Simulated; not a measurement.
**HoP: which magnetic order is lowest**

Wanted: the moments of HoP and the energy of each order that was tried.

Main program and level: unnamed code; LDA with U = 6 eV on Ho f; plane-wave spin-polarised DFT, collinear, default PAW files, self-consistent single point.

In doubt: a part-filled 4f shell, where there is one, can sit in one of many states (steps 2, 3, 4), so energies may not be the lowest and differences between runs may mislead; derivatives with an open 4f shell can jump between states (in some of the runs), which bears on exchange couplings and what follows from them.

### Step 1. The structure

The structure is cubic, space group Fm-3m (No. 225). The conventional cell has a = 5.620 Å, b = 5.620 Å, c = 5.620 Å, α = 90.00°, β = 90.00°, γ = 90.00°. Nearest to Ho lie 6 P at 2.81 Å. Nearest to P lie 6 Ho at 2.81 Å. Farther neighbours are not listed.

### Step 2. Start 1: ferro +

A self-consistent run from these starting moments shows which magnetic state they lead to.

All moments start parallel, the simplest order.

input.yaml

```yaml
crystal:
  lattice:
    - [0.0, 2.81, 2.81]
    - [2.81, 0.0, 2.81]
    - [2.81, 2.81, 0.0]
  atoms:
    - { symbol: Ho, position: [0.0, 0.0, 0.0], spin: 4.0 }
    - { symbol: P, position: [0.5, 0.5, 0.5] }
magnetization:
  spin_polarized: true
kpoints:
  mp_grid: { grid: [10, 10, 10] }
hamiltonian:
  xc: lda
  hubbard: { sites: [{ species: Ho, l: f, u_eff: 6.0 }] }
scf:
  occupations: { method: fermi_dirac, width: 0.1 }
  lower_state_search: "off"
checkpoint:
  write: ground.run
  compress: false
  write_wavefunctions: false
  write_every: 100000
```

Command:

```bash
$ dft run input.yaml --threads 2 --pin off --max-ram 5120MiB --backend cpu --events-out ev --progress --plain --runs-dir out
```

Numbers of over 12 decimals in the logs are rounded to 6 here.

The log of the run:

```text
Ho: projections on atomic orbitals take those of the free atom [Kr 4d10] 4f11 5s2 5p6 5d0 6s2, of charge +0.00 (hamiltonian.pseudopotentials.projection_atoms); the dataset's partial waves leave at most 4.5e-4 of an orbital's norm unspanned inside its sphere
P: projections on atomic orbitals take those of the free atom [Ne] 3s2 3p3, of charge +0.00 (hamiltonian.pseudopotentials.projection_atoms); the dataset's partial waves leave at most 1.0e-7 of an orbital's norm unspanned inside its sphere
Engine: dft, aarch64-unknown-linux-gnu
Pseudopotentials: kind: paw
Pseudopotential: Ho, paw, valence charge 21, recommended cutoff 420 eV (normal), Ho.paw
Pseudopotential: P, paw, valence charge 5, recommended cutoff 420 eV (normal), P.paw
Functional definition: SPW92
  exchange = slater_x
  correlation = pw_c
Crystal: 2 atoms, lattice volume = 44.376 Å³
Basis set: ecut = 420 eV, 893 PW (Γ)
Bands: 19, of which v1, the nominal top of the filled ones, is band 13 counted from 1 (12 counted from 0)
Symmetry: 48 space group operations
Space group: Fm-3m (ITA 225), of the structure as read, at distance tolerance 3.5e-5 Å
Magnetic group: BNS 225.116 (UNI 1618), of the structure as read, at distance tolerance 3.5e-5 Å
k-points: 47 of 1000
Non-local potential: Ho, projectors of the file, l = 0: 3, l = 1: 2, l = 2: 2, l = 3: 3
Non-local potential: P, projectors of the file, l = 0: 2, l = 1: 2, l = 2: 2
PAW form: soft (Blöchl's): semilocal exchange-correlation on the pseudo side does not see the compensation charge
PAW frozen core: Ho, regenerated for the run's functional, and the local potential with it (the file was generated under x = pbe(κ = 0.804, μ = 0.219515), c = pbe(β = 0.066725))
PAW frozen core: P, regenerated for the run's functional, and the local potential with it (the file was generated under x = pbe(κ = 0.804, μ = 0.219515), c = pbe(β = 0.066725))
PAW one-centre angular grid: Ho, 590 points (default); XC on 64 Gauss nodes
PAW one-centre angular grid: P, 110 points (default); XC on 64 Gauss nodes
Initial density: superposition of atomic densities (chi_scale 0.1, normalization cell, long waves kept (reshape's long-wave potential 0.00 eV rms))
Starting moments: Σ|m| = 4 μB on 1 of 2 sites
Initial wavefunctions: pseudopotential atomic-orbital guess
Functional: x = slater, c = lda
SCF iter   1: F=—  HF=-11822.762172 eV  |F-HF|=—  |Δ(HF+E_count)|=         —  Δρ=1.63e-1 (↑8.49e-2 ↓1.63e-1)  dr2=2.40e0  dr2_m=6.20e0  M=4.097 μB ∫|m|=4.137 μB  β_m=1.00  ethr=3.10e-3  ⟨swp⟩=5.6  Hψ=8621  notcnv=0
preconditioner: auto → Kerker (q_TF=auto, 2.496 Å⁻¹)  [metal: Δε(μ)=0.000 eV  Ē_g=11.271 eV  σ=0.100 eV  W_gap=0.00  n_scr=14 (ndim 8)  ℏωp=27.3 eV  f_vac=0.000  D(μ)=15.04/eV (n_scr^D=338)]
spin=Collinear: Kerker preconditioning applied to the charge; magnetization (m = ρ↑ − ρ↓) channel mixes plain (no charge-response kernel on spin).
SCF iter   2: F=—  HF=-11821.949982 eV  |F-HF|=—  |Δ(HF+E_count)|=   8.12e-1  Δρ=1.21e-1 (↑1.83e-2 ↓1.21e-1)  dr2=5.08e0  dr2_m=1.81e0  M=3.172 μB ∫|m|=3.172 μB  β_m=0.30  ethr=3.10e-3  ⟨swp⟩=3.0  Hψ=4629  notcnv=0
SCF iter   3: F=—  HF=-11822.466509 eV  |F-HF|=—  |Δ(HF+E_count)|=   5.17e-1  Δρ=4.29e-2 (↑1.04e-2 ↓4.29e-2)  dr2=8.09e-1  dr2_m=1.54e-1  M=3.968 μB ∫|m|=3.968 μB  β_m=1.00  ethr=3.10e-3  ⟨swp⟩=2.9  Hψ=4069  notcnv=0
SCF iter   4: F=—  HF=-11822.789729 eV  |F-HF|=—  |Δ(HF+E_count)|=   3.23e-1  Δρ=4.36e-2 (↑9.45e-3 ↓4.36e-2)  dr2=4.80e-1  dr2_m=2.63e-1  M=3.670 μB ∫|m|=3.670 μB  β_m=0.30  ethr=3.10e-3  ⟨swp⟩=2.3  Hψ=3516  notcnv=0
SCF iter   5: F=—  HF=-11823.605555 eV  |F-HF|=—  |Δ(HF+E_count)|=   8.16e-1  Δρ=1.88e-2 (↑4.43e-3 ↓1.88e-2)  dr2=2.29e-2  dr2_m=4.44e-2  M=3.794 μB ∫|m|=3.797 μB  β_m=1.00  ethr=1.85e-3  ⟨swp⟩=1.7  Hψ=2514  notcnv=0  defer=1
SCF iter   6: F=—  HF=-11825.282316 eV  |F-HF|=—  |Δ(HF+E_count)|=    1.68e0  Δρ=2.75e-2 (↑7.66e-3 ↓2.75e-2)  dr2=2.46e-1  dr2_m=8.30e-2  M=3.936 μB ∫|m|=3.951 μB  β_m=1.00  ethr=8.79e-5  ⟨swp⟩=2.0  Hψ=3248  notcnv=0
SCF iter   7: F=—  HF=-11826.450055 eV  |F-HF|=—  |Δ(HF+E_count)|=    1.17e0  Δρ=2.06e-2 (↑1.12e-2 ↓2.06e-2)  dr2=3.37e-1  dr2_m=1.31e-2  M=3.977 μB ∫|m|=4.029 μB  β_m=1.00  ethr=8.79e-5  ⟨swp⟩=2.0  Hψ=3460  notcnv=0
SCF iter   8: F=—  HF=-11827.304179 eV  |F-HF|=—  |Δ(HF+E_count)|=   8.54e-1  Δρ=2.43e-2 (↑1.95e-2 ↓2.43e-2)  dr2=6.90e-1  dr2_m=3.10e-3  M=3.986 μB ∫|m|=4.075 μB  β_m=0.30  ethr=8.79e-5  ⟨swp⟩=2.6  Hψ=4018  notcnv=0
Mixer restart at iter 8: flushing history
spin-set hold released at iteration 8 (site moments contracting): the magnetisation degrees of freedom join the quasi-Newton model from the next iteration; the mixer history was flushed
SCF iter   9: F=—  HF=-11827.456407 eV  |F-HF|=—  |Δ(HF+E_count)|=   1.52e-1  Δρ=1.25e-2 (↑1.06e-2 ↓1.25e-2)  dr2=1.88e-1  dr2_m=1.11e-3  M=3.983 μB ∫|m|=4.062 μB  β_m=0.54  ethr=8.79e-5  ⟨swp⟩=3.2  Hψ=4743  notcnv=0
SCF iter  10: F=—  HF=-11827.731155 eV  |F-HF|=—  |Δ(HF+E_count)|=   2.75e-1  Δρ=1.10e-2 (↑7.72e-3 ↓1.10e-2)  dr2=1.39e-1  dr2_m=1.17e-3  M=3.990 μB ∫|m|=4.088 μB  β_m=0.49  ethr=8.79e-5  ⟨swp⟩=2.6  Hψ=4546  notcnv=0
SCF iter  11: F=—  HF=-11827.678466 eV  |F-HF|=—  |Δ(HF+E_count)|=   5.27e-2  Δρ=2.15e-3 (↑1.10e-3 ↓2.15e-3)  dr2=5.88e-3  dr2_m=2.03e-4  M=3.987 μB ∫|m|=4.082 μB  β_m=0.75  ethr=8.79e-5  ⟨swp⟩=3.2  Hψ=4259  notcnv=0
SCF iter  12: F=—  HF=-11827.677757 eV  |F-HF|=—  |Δ(HF+E_count)|=   7.09e-4  Δρ=1.54e-3 (↑6.60e-4 ↓1.54e-3)  dr2=1.21e-3  dr2_m=9.62e-5  M=3.985 μB ∫|m|=4.078 μB  β_m=0.87  ethr=2.26e-5  ⟨swp⟩=2.0  Hψ=3941  notcnv=0
SCF iter  13: F=—  HF=-11827.677774 eV  |F-HF|=—  |Δ(HF+E_count)|=   1.70e-5  Δρ=5.03e-4 (↑3.15e-4 ↓5.03e-4)  dr2=1.68e-4  dr2_m=4.48e-6  M=3.985 μB ∫|m|=4.078 μB  β_m=0.94  ethr=4.65e-6  ⟨swp⟩=2.0  Hψ=3070  notcnv=0
SCF iter  14: F=—  HF=-11827.677756 eV  |F-HF|=—  |Δ(HF+E_count)|=   1.81e-5  Δρ=4.36e-5 (↑3.80e-5 ↓4.36e-5)  dr2=2.39e-6  dr2_m=2.11e-8  M=3.985 μB ∫|m|=4.078 μB  β_m=0.95  ethr=6.46e-7  ⟨swp⟩=2.3  Hψ=2460  notcnv=0
SCF iter  15: F=—  HF=-11827.677757 eV  |F-HF|=—  |Δ(HF+E_count)|=   4.44e-7  Δρ=2.35e-5 (↑1.40e-5 ↓2.35e-5)  dr2=7.63e-7  dr2_m=1.59e-8  M=3.985 μB ∫|m|=4.078 μB  β_m=0.98  ethr=9.19e-9  ⟨swp⟩=2.0  Hψ=2962  notcnv=0
SCF iter  16: F=-11827.677756 eV  HF=-11827.677756 eV  |F-HF|=8.44e-10  |Δ(HF+E_count)|=   1.13e-7  Δρ=3.49e-6 (↑2.84e-6 ↓3.49e-6)  dr2=1.21e-8  dr2_m=1.16e-9  M=3.985 μB ∫|m|=4.078 μB  ethr=3.85e-10  ⟨swp⟩=1.8  Hψ=5651  notcnv=0
SCF 1 converged in 16 iterations: F = -11827.677756 eV  dr2 = 1.21e-8
  greatest PAW one-centre occupation: 0.995 electrons in one spin orbital (limit 2), on the Ho atom at site 0 (counted from 0), in its partial waves of l = 0
SCF converged after 16 iterations
Magnetization: 3.9853 μB (14.9926 up, 11.0074 down)
Absolute magnetization: 4.0727 μB (∫|ρ↑−ρ↓|, with the PAW one-centre terms)
Spin contamination: 0.0220 ħ² per cell (⟨S²⟩ above its minimum at these occupations)
Per-site moments (μB) at R_I (Å): [(3.986653, 1.159125), (-0.041168, 1.159125)]
Free energy (F): -11827.677756 eV
Harris-Foulkes:  -11827.677756 eV  (|F-HF|=8.44e-10)
Internal energy: -11827.670845 eV  (E = F + TS)
E sigma→0 (E₀):  -11827.674301 eV
Entropy (-TS):   -0.006911 eV (-3.456 meV/atom)
Fermi energy:    11.359755 eV
--- Per-component energies (eV) ---
  E_band       = -42.236874
  E_kinetic    = 450.099119
  E_local      = -4035.404523  (includes V_loc(G=0)·N_el)
  E_nonlocal   = 646.049656
  E_hartree    = 1709.991379
  E_xc         = -259.341574
  E_vxc        = -290.380816  (∫ρ·V_xc dr)
  E_hubbard    = 0.250856  (on-site DFT+U / exact-exchange correction)
  E_vhub       = -29.579960  (the Hubbard potential's part of the band-sum identity)
  E_paw        = -7310.839498  (= ΣΔE_a)
  E_vpaw       = -203.002974  (= ΣTr[D̂ρ^β])
  E_aug_tail   = 0.000032  (compensation charges beyond the density's cutoff)
  E_ewald      = -3030.317805
  E_core_change = 1.841512  (= ΣΔE_core)
  E_smearing   = -0.006911  (= −TS)
  E_closure    = 0.000000  (closes the sum)
  Σ components = -11827.677756   (vs F -11827.677756, Δ=0.00e0)
Occupation matrices written to <dir>
```

The job ended after 4 s (2 threads of Arm Neoverse V2, shared host; peak memory 0.36 GiB).

The column dr2 measures how far the density is from self-consistency, as an energy; F and HF (Harris–Foulkes) agree once it is small.

Site moment by atom:

```tsv
atom	site moment (μB)
Ho1	3.99
P2	-0.04
```

The run ends ferromagnetic, with moments up to 3.99 μB.

### Step 3. Order 2, typed as antiferro q=(0,1/2,1/2) +−

Wavevectors q are in fractions of the reciprocal vectors of the first cell as typed.

Now an order with opposed moments, at the same cutoff and smearing.

This order needs a doubled cell of 4 atoms.

input.yaml, the sections that differ from step 2:

```yaml
crystal:
  lattice:
    - [0.0, 2.81, 2.81]
    - [5.62, 0.0, 5.62]
    - [5.62, 2.81, 2.81]
  atoms:
    - { symbol: Ho, position: [0.0, 0.0, 0.0], spin: 4.0 }
    - { symbol: Ho, position: [0.0, 0.5, 0.0], spin: -4.0 }
    - { symbol: P, position: [0.5, 0.0, 0.5] }
    - { symbol: P, position: [0.5, 0.5, 0.5] }
kpoints:
  mp_grid: { grid: [10, 5, 10] }
# magnetization, hamiltonian, scf, checkpoint: as in step 2
```

The log of the run:

```text
[...]
Crystal: 4 atoms, lattice volume = 88.752 Å³
Basis set: ecut = 420 eV, 1739 PW (Γ)
Bands: 36, of which v1, the nominal top of the filled ones, is band 26 counted from 1 (25 counted from 0)
Symmetry: 16 space group operations
[...]
k-points: 63 of 500
[...]
Starting moments: Σ|m| = 8 μB on 2 of 4 sites
Starting magnetic order: antiferromagnet; a translation exchanges its spin sublattices: spin-degenerate at every k-point
[...]
SCF iter   1: F=—  HF=-23645.571647 eV  |F-HF|=—  |Δ(HF+E_count)|=         —  Δρ=1.31e-1 (↑1.31e-1 ↓1.31e-1)  dr2=4.94e0  dr2_m=1.26e1  M=0.000 μB ∫|m|=8.302 μB  β_m=1.00  ethr=3.10e-3  ⟨swp⟩=6.0  Hψ=8779  notcnv=0  defer=4
[...]
SCF iter  18: F=-23655.353946 eV  HF=-23655.353946 eV  |F-HF|=8.25e-9  |Δ(HF+E_count)|=   5.07e-9  Δρ=1.99e-6 (↑1.99e-6 ↓1.99e-6)  dr2=1.85e-8  dr2_m=4.26e-11  M=0.000 μB ∫|m|=8.101 μB  ethr=1.92e-10  ⟨swp⟩=2.0  Hψ=6989  notcnv=0
SCF 1 converged in 18 iterations: F = -23655.353946 eV  dr2 = 1.85e-8
[...]
SCF converged after 18 iterations
Magnetization: 0.0000 μB (26.0000 up, 26.0000 down)
Absolute magnetization: 8.0907 μB (∫|ρ↑−ρ↓|, with the PAW one-centre terms)
[...]
Per-site moments (μB) at R_I (Å): [(3.986049, 1.159125), (-3.986049, 1.159125), (0.015467, 1.159125), (-0.015467, 1.159125)]
Free energy (F): -23655.353946 eV
[...]
Internal energy: -23655.339019 eV  (E = F + TS)
E sigma→0 (E₀):  -23655.346483 eV
Entropy (-TS):   -0.014927 eV (-3.732 meV/atom)
Fermi energy:    11.341829 eV
[...]
Occupation matrices written to <dir>
```

Wall time 10 s (2 threads); peak memory 0.62 GiB.

Site moment by atom:

```tsv
atom	site moment (μB)
Ho1	3.99
Ho2	-3.99
P3	0.02
P4	-0.02
```

The run ends antiferromagnetic, with moments up to 3.99 μB, 0.392 meV an atom above the first run in free energy.

### Step 4. Run 3 (antiferro q=(0,0,1/2) +−)

A self-consistent run from these starting moments shows which magnetic state they lead to.

The cell is doubled to 4 atoms to hold this order.

This run holds the same structure in another cell (b 7.948 → 3.974 Å, c 6.883 → 7.948 Å, α 30.0 → 60.0°, β 54.7 → 60.0°).

input.yaml, the sections that differ from step 3:

```yaml
crystal:
  lattice:
    - [0.0, 2.81, 2.81]
    - [2.81, 0.0, 2.81]
    - [5.62, 5.62, 0.0]
  atoms:
    - { symbol: Ho, position: [0.0, 0.0, 0.0], spin: 4.0 }
    - { symbol: Ho, position: [0.0, 0.0, 0.5], spin: -4.0 }
    - { symbol: P, position: [0.5, 0.5, 0.25] }
    - { symbol: P, position: [0.5, 0.5, 0.75] }
kpoints:
  mp_grid: { grid: [10, 10, 5] }
# magnetization, hamiltonian, scf, checkpoint: as in step 3
```

The log of the run:

```text
[...]
Crystal: 4 atoms, lattice volume = 88.752 Å³
Basis set: ecut = 420 eV, 1755 PW (Γ)
Bands: 36, of which v1, the nominal top of the filled ones, is band 26 counted from 1 (25 counted from 0)
Symmetry: 12 space group operations
[...]
k-points: 58 of 500
[...]
Starting moments: Σ|m| = 8 μB on 2 of 4 sites
[...]
Per-site moments (μB) at R_I (Å): [(4.003055, 1.159125), (-4.003055, 1.159125), (-1.8328959847790084e-16, 1.159125), (2.1972430455156907e-16, 1.159125)]
Free energy (F): -23655.303426 eV
[...]
Internal energy: -23655.286298 eV  (E = F + TS)
E sigma→0 (E₀):  -23655.294862 eV
Entropy (-TS):   -0.017128 eV (-4.282 meV/atom)
Fermi energy:    11.384179 eV
[...]
Occupation matrices written to <dir>
[key lines of the parts left out:]
SCF converged after 21 iterations
Magnetization: 0.0000 μB (26.0000 up, 26.0000 down)
```

Elapsed: 12 s, on 2 threads; peak memory 0.59 GiB; 23 s of CPU time.

Site moment by atom:

```tsv
atom	site moment (μB)
Ho1	4.00
Ho2	-4.00
P3	0.00
P4	0.00
```

The run ends antiferromagnetic, with moments up to 4.00 μB, 13.0 meV an atom above the first run in free energy.

### Step 5. Ranking

Lowest of the starts tried; no proof of the ground state. Ranking, by row:

```tsv
typed order	final state	order kept	energy over the lowest (meV an atom)	energy (meV a magnetic atom)	largest moment (μB)	net moment (μB a cell)	atoms
ferro +	ferromagnetic	yes	0	0	3.987	3.985	2
antiferro q=(0,1/2,1/2) +-	antiferromagnetic	yes	0.392	0.783	3.986	0	4
antiferro q=(0,0,1/2) +-	antiferromagnetic	yes	13.02	26.04	4.003	0	4
```

### Step 6. Check by the couplings

Couplings from a run on the lowest state (constrained moments), the nearest shells, then any above a tenth of the largest J:

```tsv
pair	distance (Å)	mean J (meV)	range within the shell (meV)
Ho–Ho	3.97	0.0334	0
Ho–Ho	5.62	0.0278	0
Ho–Ho	6.88	-0.00224	0
Ho–Ho	7.95	0.0174	0
Ho–Ho	8.89	0.00818	0
Ho–Ho	9.73	0.00278	0
Ho–Ho	10.51	2.6e-4	0
```

With E = −Σ J e·e over ordered pairs, summed pair by pair out to 11.24 Å, the orders cost (meV a magnetic atom):

```tsv
typed order	self-consistent	from the couplings
ferro +	0.0	0.0
antiferro q=(0,1/2,1/2) +-	0.8	0.7
antiferro q=(0,0,1/2) +-	26.0	0.9
```

### Step 7. Summary of results

```json
{
  "lowest state found": "ferromagnetic (typed ferro +)",
  "largest site moment in that state": "3.99 μB",
  "net moment a cell in that state": "3.99 μB",
  "next state": "antiferromagnetic, 0.783 meV a magnetic atom higher"
}
```

Of the runs that finished, the ferromagnetic state from the start «ferro +» lies lowest, with moments up to 3.99 μB, 0.78 meV a magnetic atom below the next, an antiferromagnetic state. The two lowest states lie so close that the mesh, the functional or spin–orbit coupling could swap them. The moments on Ho change by no more than 1 % between the orders, so they keep their size. The couplings rank the orders as the self-consistent runs do; the largest miss is 25.1 meV, on an order at 26.0 meV. These are free energies at a smearing of 0.1 eV; extrapolated to zero width the step to the next state is 1.06 meV a magnetic atom.

Caveats: Only free energies at a smearing of 0.1 eV are compared; with states at the Fermi level the differences shift at zero width. Only 3 distinct collinear end states were compared; further patterns, canted and longer-period orders are not in the ranking. The cell is a database entry; whether it is the phase that this substance takes at low temperature was not checked, so the results belong to this structure alone. The program's own search for lower states was off in the run that this rests on. Open f shells have many stationary orbital fillings and no spin–orbit coupling acts here, so the state need not be the lowest and spin-only moments miss the orbital part.

[Logs and program files are shortened in this print: banners, set-up blocks, solver, clock and traceback lines can be left out without a mark of their own.]

[Logs are printed without paths, hosts, clocks, repeated set-up lines and the standing remarks that a program may print on its own settings, such as how far it seeks lower states.]

[Hosts, paths, dates, database ids (printed as entryN), source tags and the programs' standing remarks are cut or masked in the printed files.]

[Where a cell is said to come from a database of computed structures, the database is the Materials Project.]
